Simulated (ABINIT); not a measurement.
# Quasiparticle gap of Ga2O3 (C2/m) in ABINIT, part 2 of 3

Aim: the G0W0 gap of Ga2O3 (C2/m) on PBE, step by step.

ABINIT 10.8.3; PBE and many-body steps on it, plane waves. Known limits of the many-body steps: not at the basis limit; no spin-orbit coupling; coarse k mesh.

So far. Step 2 (Ground state): The gap is indirect, with the least direct gap 0.018 eV higher.

## (3) Bands along the symmetry lines

Level of this step: DFT, PBE, plane waves, norm-conserving pseudopotentials (ABINIT).

The cheap functional maps the bands first; the places of the edges decide which points the dearer methods must see.

The input, run.abi:

```
acell 3*1.0 Angstrom
rprim 
  6.107000000000 -1.518550000000 0.000000000000
  6.107000000000 1.518550000000 0.000000000000
  -1.385988895900 0.000000000000 5.630008738000
ntypat 2
znucl 31 8
natom 10
typat 1 1 1 1 2 2 2 2 2 2
xred 
  0.090500000000 0.090500000000 0.794600000000
  0.909500000000 0.909500000000 0.205400000000
  0.658660000000 0.658660000000 0.314020000000
  0.341340000000 0.341340000000 0.685980000000
  0.164500000000 0.164500000000 0.109800000000
  0.835500000000 0.835500000000 0.890200000000
  0.173300000000 0.173300000000 0.563200000000
  0.826700000000 0.826700000000 0.436800000000
  0.495900000000 0.495900000000 0.256600000000
  0.504100000000 0.504100000000 0.743400000000
pp_dirpath "pseudos"
pseudos "Ga.upf, O.upf"
ecut 45
iscf -2
irdden 1
kptopt 0
nkpt 40
kpt 
  0.00000000 0.00000000 0.00000000
  -0.06659860 0.06659860 0.00000000
  -0.13319720 0.13319720 0.00000000
  -0.19979580 0.19979580 0.00000000
  -0.26639440 0.26639440 0.00000000
  -0.73360560 -0.26639440 0.00000000
  -0.67520420 -0.32479580 0.00000000
  -0.61680280 -0.38319720 0.00000000
  -0.55840140 -0.44159860 0.00000000
  -0.50000000 -0.50000000 0.00000000
  -0.37500000 -0.37500000 0.00000000
  -0.25000000 -0.25000000 0.00000000
  -0.12500000 -0.12500000 0.00000000
  0.00000000 0.00000000 0.00000000
  -0.12500000 -0.12500000 0.12500000
  -0.25000000 -0.25000000 0.25000000
  -0.37500000 -0.37500000 0.37500000
  -0.50000000 -0.50000000 0.50000000
  -0.56046527 -0.43953473 0.50000000
  -0.62093054 -0.37906946 0.50000000
  -0.68139580 -0.31860420 0.50000000
  -0.74186107 -0.25813893 0.50000000
  -0.25813893 0.25813893 0.50000000
  -0.19360420 0.19360420 0.50000000
  -0.12906946 0.12906946 0.50000000
  -0.06453473 0.06453473 0.50000000
  0.00000000 0.00000000 0.50000000
  0.00000000 0.00000000 0.37500000
  0.00000000 0.00000000 0.25000000
  0.00000000 0.00000000 0.12500000
  0.00000000 0.00000000 0.00000000
  -0.50000000 0.00000000 0.50000000
  -0.37500000 0.00000000 0.37500000
  -0.25000000 0.00000000 0.25000000
  -0.12500000 0.00000000 0.12500000
  0.00000000 0.00000000 0.00000000
  -0.12500000 0.00000000 0.00000000
  -0.25000000 0.00000000 0.00000000
  -0.37500000 0.00000000 0.00000000
  -0.50000000 0.00000000 0.00000000
istwfk *1
nband 67
nbdbuf 2
tolwfr 1e-08
nstep 40
prtwf 0
prtvol 0
indata_prefix "in"
outdata_prefix "out"
tmpdata_prefix "tmp"
```

On the command line:

```sh
$ OMP_NUM_THREADS=1 mpirun -n 4 abinit run.abi > log
```

Numbers of over 12 decimals in the logs are rounded to 6 here.

The log of the run:

```text
.Version 10.8.3 of ABINIT. v10.8.2 released Aug 2026.

 Symmetries : space group C2/m (# 12); Bravais mC (1-face-center monocl.)
[... echo of the input left out ...]
== DATASET  1 ==================================================================
-   mpi_nproc: 4, omp_nthreads: 1 (-1 if OMP is not activated)

--- !DatasetInfo
iteration_state: {dtset: 1, }
dimensions: {natom: 10, nkpt: 40, mband: 67, nsppol: 1, nspinor: 1, nspden: 1, mpw: 10196, }
cutoff_energies: {ecut:  45.0, pawecutdg:  -1.0, }
electrons: {nelect:   1.20000000E+02, charge:   0.00000000E+00, occopt:   1.00000000E+00, tsmear:   1.00000000E-02, }

 Real(R)+Recip(G) space primitive vectors, cartesian coordinates (Bohr,Bohr^-1):
 R(1)= 11.5405575 -2.8696436  0.0000000  G(1)=  0.0433255 -0.1742377  0.0106658
 R(2)= 11.5405575  2.8696436  0.0000000  G(2)=  0.0433255  0.1742377  0.0106658
 R(3)= -2.6191394  0.0000000 10.6391746  G(3)=  0.0000000  0.0000000  0.0939923
 Unit cell volume ucvol=  7.0468120E+02 bohr^3
 Angles (23,13,12)=  1.03413542E+02  1.03413542E+02  2.79276276E+01 degrees

 getcut: wavevector=  0.0000  0.0000  0.0000  ngfft=  72  72  72
         ecut(hartree)=     45.000   => boxcut(ratio)=   2.00517

--- Pseudopotential description ------------------------------------------------
- Ga Generated using ONCVPSP code by D. R. Hamann
- 31.00000  21.00000  171031                  znucl, zion, pspdat
12 -101130 2 -1 1902                          pspcod,pspxc,lmax,lloc,mmax
     nproj     2     2     2
  pspatm : epsatm=   21.85474337
         --- l  ekb(1:nproj) -->
             0    4.962806   -1.220223
             1   -5.679278   -1.350476
             2  -10.596651   -3.839775
 pspatm: atomic psp has been read  and splines computed

- O Generated using ONCVPSP code by D. R. Hamann
-  8.00000   6.00000  171031                  znucl, zion, pspdat
12 -101130 2 -1 936                           pspcod,pspxc,lmax,lloc,mmax
     nproj     2     2     1
  pspatm : epsatm=    6.17005460
         --- l  ekb(1:nproj) -->
[...]
2   -1.331955
 pspatm: atomic psp has been read  and splines computed

--------------------------------------------------------------------------------

================================================================================
 prteigrs : about to open file out_EIG
 Non-SCF case, kpt    1 (  0.00000  0.00000  0.00000), residuals and eigenvalues=
  4.17E-09  3.76E-09  4.24E-09  3.69E-09  7.45E-09  6.95E-09  4.05E-09  5.32E-09
  1.26E-09  1.68E-09  2.70E-09  3.92E-09  5.79E-09  4.53E-09  5.67E-09  3.56E-09
  2.16E-09  9.33E-09  9.03E-09  4.71E-09  1.71E-09  9.65E-09  7.51E-09  8.50E-09
[...]
-5.0183E+00 -5.0183E+00 -5.0142E+00 -5.0142E+00 -3.2068E+00 -3.2068E+00
 -3.2062E+00 -3.2062E+00 -3.2043E+00 -3.2043E+00 -3.2020E+00 -3.2020E+00
 -3.2009E+00 -3.2009E+00 -3.2009E+00 -3.2008E+00 -5.0489E-01 -4.6264E-01
[...]
1.3388E-01  1.4225E-01  1.6159E-01  1.6323E-01  1.7259E-01  1.8497E-01
  3.9958E-01  4.3134E-01  4.5691E-01  4.6662E-01  4.8685E-01  5.0566E-01
  5.5802E-01

--- !ResultsGS
iteration_state: {dtset: 1, }
comment   : Summary of ground state results
lattice_vectors:
- [ 11.5405575,  -2.8696436,   0.0000000, ]
- [ 11.5405575,   2.8696436,   0.0000000, ]
- [ -2.6191394,   0.0000000,  10.6391746, ]
lattice_lengths: [  11.89199,   11.89199,   10.95682, ]
lattice_angles: [103.414, 103.414,  27.928, ] # degrees, (23, 13, 12)
lattice_volume:   7.0468120E+02
convergence: {deltae:  0.000E+00, res2:  0.000E+00, residm:  9.963E-09, diffor:  0.000E+00, }
etotal    :  -1.09291994E+03
entropy   :   0.00000000E+00
fermie    :   1.89471188E-01
cartesian_stress_tensor: null
pressure_GPa: null
xred      :
- [  9.0500E-02,   9.0500E-02,   7.9460E-01, Ga]
- [  9.0950E-01,   9.0950E-01,   2.0540E-01, Ga]
- [  6.5866E-01,   6.5866E-01,   3.1402E-01, Ga]
- [  3.4134E-01,   3.4134E-01,   6.8598E-01, Ga]
- [  1.6450E-01,   1.6450E-01,   1.0980E-01,  O]
- [  8.3550E-01,   8.3550E-01,   8.9020E-01,  O]
- [  1.7330E-01,   1.7330E-01,   5.6320E-01,  O]
- [  8.2670E-01,   8.2670E-01,   4.3680E-01,  O]
- [  4.9590E-01,   4.9590E-01,   2.5660E-01,  O]
- [  5.0410E-01,   5.0410E-01,   7.4340E-01,  O]
cartesian_forces: null
force_length_stats: {min: null, max: null, mean: null, }

 Integrated electronic density in atomic spheres:
 ------------------------------------------------
 Atom  Sphere_radius  Integrated_density
[...]
================================================================================

 ----iterations are completed or convergence reached----

 Mean square residual over all n,k,spin=   53.793E-10; max=  99.635E-10
 reduced coordinates (array xred) for   10 atoms
[...]
cartesian coordinates (angstrom) at end:
    1      0.00406022     0.000000     4.473605
    2     10.823951    -0.000000     1.156404
    3      7.609645     0.000000     1.767935
[...]
9      5.701278    -0.000000     1.444660
   10      5.126733     0.000000     4.185348
 length scales=  1.889726125908  1.889726125908  1.889726125908 bohr
              =  1.000000000000  1.000000000000  1.000000000000 angstroms
 prteigrs : about to open file out_EIG
 Eigenvalues (hartree) for nkpt=  40  k points:
 kpt#   1, nband= 67, wtk=  1.00000, kpt=  0.0000  0.0000  0.0000 (reduced coord)
[...]
kpt#   2, nband= 67, wtk=  1.00000, kpt= -0.0666  0.0666  0.0000 (reduced coord)
[...]
kpt#   3, nband= 67, wtk=  1.00000, kpt= -0.1332  0.1332  0.0000 (reduced coord)
[...]
kpt#  39, nband= 67, wtk=  1.00000, kpt= -0.3750  0.0000  0.0000 (reduced coord)
[...]
0.51327    0.51947    0.54683
 kpt#  40, nband= 67, wtk=  1.00000, kpt= -0.5000  0.0000  0.0000 (reduced coord)
[...]
0.05722    0.06539    0.07440    0.07518    0.11105    0.12030    0.13388    0.14225
   0.16159    0.16323    0.17259    0.18497    0.39958    0.43134    0.45691    0.46662
   0.48685    0.50566    0.55802

== END DATASET(S) ==============================================================
================================================================================

 -outvars: echo values of variables after computation  --------
            nband          67
             nkpt          40
          spgroup          12
 [... the other variables as echoed above ...]

 Calculation completed.
```

Elapsed: 3.9 min, on 4 MPI ranks of Arm Neoverse V2, shared host; peak memory 0.82 GiB; 15 min of CPU time.

This step gave:

```yaml
gap: 2.451 eV
k_of_the_valence_top: -0.5605, -0.4395, 0.5
k_of_the_conduction_bottom: 0, 0, 0
least_direct_gap: 2.480 eV
```

The gap is 2.451 eV, −0.011 eV from the run before at this level.

The electronic bands at the labelled points (eV, zero at the top of the highest filled band):

```
     point  band 57  band 58  band 59  band 60  band 61  band 62  band 63  band 64
         Γ    -0.67    -0.48    -0.29    -0.03     2.45     5.74     6.77     6.80
   halfway    -1.07    -0.71    -0.63    -0.05     4.92     6.38     7.08     7.96
         C    -0.86    -0.76    -0.49    -0.13     5.84     6.50     7.01     7.17
jump to C2    -0.86    -0.76    -0.49    -0.13     5.84     6.50     7.01     7.17
   halfway    -0.85    -0.60    -0.47    -0.11     5.41     5.50     6.77     7.44
        Y2    -0.68    -0.68    -0.42    -0.17     4.60     4.85     5.88     6.63
   halfway    -0.70    -0.67    -0.58    -0.09     3.30     5.55     6.32     6.76
         Γ    -0.67    -0.48    -0.29    -0.03     2.45     5.74     6.77     6.80
   halfway    -0.70    -0.62    -0.53    -0.08     3.66     5.71     6.54     6.84
        M2    -0.65    -0.62    -0.60    -0.01     5.22     5.35     6.29     6.58
   halfway    -0.89    -0.83    -0.65    -0.13     6.34     6.42     7.18     7.50
         D    -1.14    -0.89    -0.87    -0.64     6.98     7.05     7.71     8.09
jump to D2    -1.14    -0.89    -0.87    -0.64     6.98     7.05     7.71     8.09
   halfway    -1.10    -0.83    -0.42    -0.41     5.90     6.04     7.94     8.18
         A    -0.65    -0.64    -0.51    -0.31     4.81     4.93     6.76     7.26
   halfway    -0.65    -0.58    -0.47    -0.27     3.37     5.90     6.55     6.98
         Γ    -0.67    -0.48    -0.29    -0.03     2.45     5.74     6.77     6.80
jump to L2    -1.12    -1.05    -0.74    -0.65     6.95     6.98     7.87     8.06
   halfway    -1.03    -0.83    -0.43    -0.30     5.17     6.54     7.39     8.03
         Γ    -0.67    -0.48    -0.29    -0.03     2.45     5.74     6.77     6.80
   halfway    -1.06    -0.74    -0.53    -0.06     4.77     6.34     7.00     8.04
        V2    -0.77    -0.73    -0.47    -0.13     5.71     6.57     7.27     7.53
```

## (4) Empty states on the mesh, 4×4×2 mesh, 126 bands

The sums over transitions need many empty states on a uniform mesh; this step solves for them.

The input, run.abi:

```
acell 3*1.0 Angstrom
rprim 
  6.107000000000 -1.518550000000 0.000000000000
  6.107000000000 1.518550000000 0.000000000000
  -1.385988895900 0.000000000000 5.630008738000
ntypat 2
znucl 31 8
natom 10
typat 1 1 1 1 2 2 2 2 2 2
xred 
  0.090500000000 0.090500000000 0.794600000000
  0.909500000000 0.909500000000 0.205400000000
  0.658660000000 0.658660000000 0.314020000000
  0.341340000000 0.341340000000 0.685980000000
  0.164500000000 0.164500000000 0.109800000000
  0.835500000000 0.835500000000 0.890200000000
  0.173300000000 0.173300000000 0.563200000000
  0.826700000000 0.826700000000 0.436800000000
  0.495900000000 0.495900000000 0.256600000000
  0.504100000000 0.504100000000 0.743400000000
pp_dirpath "pseudos"
pseudos "Ga.upf, O.upf"
ecut 45
ngkpt 4 4 2
nshiftk 1
shiftk 0 0 0
kptopt 1
chksymbreak 0
iscf -2
irdden 1
istwfk *1
nband 126
nbdbuf 10
tolwfr 1e-09
nstep 60
prtvol 0
indata_prefix "in"
outdata_prefix "out"
tmpdata_prefix "tmp"
```

The log of the run:

```text
.Version 10.8.3 of ABINIT. v10.8.2 released Aug 2026.

 Symmetries : space group C2/m (# 12); Bravais mC (1-face-center monocl.)
[... echo of the input left out ...]
== DATASET  1 ==================================================================
-   mpi_nproc: 4, omp_nthreads: 1 (-1 if OMP is not activated)

--- !DatasetInfo
iteration_state: {dtset: 1, }
dimensions: {natom: 10, nkpt: 14, mband: 126, nsppol: 1, nspinor: 1, nspden: 1, mpw: 10196, }
cutoff_energies: {ecut:  45.0, pawecutdg:  -1.0, }
electrons: {nelect:   1.20000000E+02, charge:   0.00000000E+00, occopt:   1.00000000E+00, tsmear:   1.00000000E-02, }

 Real(R)+Recip(G) space primitive vectors, cartesian coordinates (Bohr,Bohr^-1):
 R(1)= 11.5405575 -2.8696436  0.0000000  G(1)=  0.0433255 -0.1742377  0.0106658
 R(2)= 11.5405575  2.8696436  0.0000000  G(2)=  0.0433255  0.1742377  0.0106658
 R(3)= -2.6191394  0.0000000 10.6391746  G(3)=  0.0000000  0.0000000  0.0939923
 Unit cell volume ucvol=  7.0468120E+02 bohr^3
 Angles (23,13,12)=  1.03413542E+02  1.03413542E+02  2.79276276E+01 degrees

 getcut: wavevector=  0.0000  0.0000  0.0000  ngfft=  72  72  72
         ecut(hartree)=     45.000   => boxcut(ratio)=   2.00517

--- Pseudopotential description ------------------------------------------------
- Ga Generated using ONCVPSP code by D. R. Hamann
- 31.00000  21.00000  171031                  znucl, zion, pspdat
12 -101130 2 -1 1902                          pspcod,pspxc,lmax,lloc,mmax
     nproj     2     2     2
  pspatm : epsatm=   21.85474337
         --- l  ekb(1:nproj) -->
             0    4.962806   -1.220223
             1   -5.679278   -1.350476
             2  -10.596651   -3.839775
 pspatm: atomic psp has been read  and splines computed

- O Generated using ONCVPSP code by D. R. Hamann
-  8.00000   6.00000  171031                  znucl, zion, pspdat
12 -101130 2 -1 936                           pspcod,pspxc,lmax,lloc,mmax
     nproj     2     2     1
  pspatm : epsatm=    6.17005460
         --- l  ekb(1:nproj) -->
[...]
2   -1.331955
 pspatm: atomic psp has been read  and splines computed

--------------------------------------------------------------------------------

================================================================================
 prteigrs : about to open file out_EIG
 Non-SCF case, kpt    1 (  0.00000  0.00000  0.00000), residuals and eigenvalues=
  5.88E-10  7.06E-10  9.51E-10  7.75E-10  6.52E-10  8.87E-10  5.59E-10  6.69E-10
  5.24E-10  6.99E-10  4.31E-10  3.89E-10  5.01E-10  9.15E-10  5.33E-10  4.51E-10
  2.84E-10  1.45E-10  5.28E-10  1.88E-10  1.70E-10  9.93E-10  2.41E-10  3.07E-10
[...]
1.15E-08  1.71E-07  1.07E-06  2.60E-06  6.43E-05  6.60E-05
 -5.0183E+00 -5.0183E+00 -5.0142E+00 -5.0142E+00 -3.2068E+00 -3.2068E+00
 -3.2062E+00 -3.2062E+00 -3.2043E+00 -3.2043E+00 -3.2020E+00 -3.2020E+00
[...]
1.4885E+00  1.5249E+00  1.5343E+00  1.5443E+00  1.5803E+00  1.5931E+00
 prteigrs : prtvol=0 or 1, do not print more k-points.

--- !ResultsGS
iteration_state: {dtset: 1, }
comment   : Summary of ground state results
lattice_vectors:
- [ 11.5405575,  -2.8696436,   0.0000000, ]
- [ 11.5405575,   2.8696436,   0.0000000, ]
- [ -2.6191394,   0.0000000,  10.6391746, ]
lattice_lengths: [  11.89199,   11.89199,   10.95682, ]
lattice_angles: [103.414, 103.414,  27.928, ] # degrees, (23, 13, 12)
lattice_volume:   7.0468120E+02
convergence: {deltae:  0.000E+00, res2:  0.000E+00, residm:  9.998E-10, diffor:  0.000E+00, }
etotal    :  -1.09291994E+03
entropy   :   0.00000000E+00
fermie    :   1.89471188E-01
cartesian_stress_tensor: null
pressure_GPa: null
xred      :
- [  9.0500E-02,   9.0500E-02,   7.9460E-01, Ga]
- [  9.0950E-01,   9.0950E-01,   2.0540E-01, Ga]
- [  6.5866E-01,   6.5866E-01,   3.1402E-01, Ga]
- [  3.4134E-01,   3.4134E-01,   6.8598E-01, Ga]
- [  1.6450E-01,   1.6450E-01,   1.0980E-01,  O]
- [  8.3550E-01,   8.3550E-01,   8.9020E-01,  O]
- [  1.7330E-01,   1.7330E-01,   5.6320E-01,  O]
- [  8.2670E-01,   8.2670E-01,   4.3680E-01,  O]
- [  4.9590E-01,   4.9590E-01,   2.5660E-01,  O]
- [  5.0410E-01,   5.0410E-01,   7.4340E-01,  O]
cartesian_forces: null
force_length_stats: {min: null, max: null, mean: null, }

 Integrated electronic density in atomic spheres:
 ------------------------------------------------
 Atom  Sphere_radius  Integrated_density
[...]
================================================================================

 ----iterations are completed or convergence reached----

 Mean square residual over all n,k,spin=   43.030E-11; max=  99.982E-11
 reduced coordinates (array xred) for   10 atoms
[...]
0.495900000000      0.495900000000      0.256600000000
       0.504100000000      0.504100000000      0.743400000000

 cartesian coordinates (angstrom) at end:
    1      0.00406022     0.000000     4.473605
    2     10.823951    -0.000000     1.156404
    3      7.609645     0.000000     1.767935
[...]
9      5.701278    -0.000000     1.444660
   10      5.126733     0.000000     4.185348
 length scales=  1.889726125908  1.889726125908  1.889726125908 bohr
              =  1.000000000000  1.000000000000  1.000000000000 angstroms
 prteigrs : about to open file out_EIG
 Eigenvalues (hartree) for nkpt=  14  k points:
 kpt#   1, nband=126, wtk=  0.03125, kpt=  0.0000  0.0000  0.0000 (reduced coord)
[...]
1.27229    1.28461    1.31962    1.33186    1.35441    1.35870    1.38610    1.40442
   1.41645    1.41730    1.43391    1.43878    1.44064    1.45650    1.48103    1.48137
   1.48845    1.52488    1.53426    1.54434    1.58031    1.59311
 prteigrs : prtvol=0 or 1, do not print more k-points.

== END DATASET(S) ==============================================================
================================================================================

 -outvars: echo values of variables after computation  --------
            nband         126
             nkpt          14
          spgroup          12
 [... the other variables as echoed above ...]

 Calculation completed.
```

Elapsed: 2.8 min, on 4 MPI ranks; peak memory 0.72 GiB.

Numbers from this step:

| Property | Result |
| --- | --- |
| gap | 2.462 eV |
| k of the valence top | 0.5, 0.5, 0.5 |
| k of the conduction bottom | 0, 0, 0 |
| least direct gap | 2.480 eV |
| k points computed | 14 |
| lowest point of the top converged band, above the valence top | 33.05 eV |

On this mesh the gap is 2.462 eV.

(Part 2 of 3 ends here.)

[Paths, hosts, dates, memory and timing lines, banners, echoed tables and standing remarks are left out of the program output.]

[Logs are printed without paths, hosts, clocks, repeated set-up lines and the standing remarks that a program may print on its own settings, such as how far it seeks lower states.]

[Runs of the session that timed out or met a known fault of the program may be left out.]

[Hosts, paths, dates, database ids (printed as entryN), source tags and the programs' standing remarks are cut or masked in the printed files.]

[G0W0 gaps are taken among the corrected bands and points alone; a level outside them can change the order at an edge.]

[Where the unnamed code stands beside ABINIT at settings called matched, ABINIT's density can come from a denser mesh and the files from another edition; pairs whose starting gaps differed by over 0.03 eV were left out, so agreement reads better than it is.]
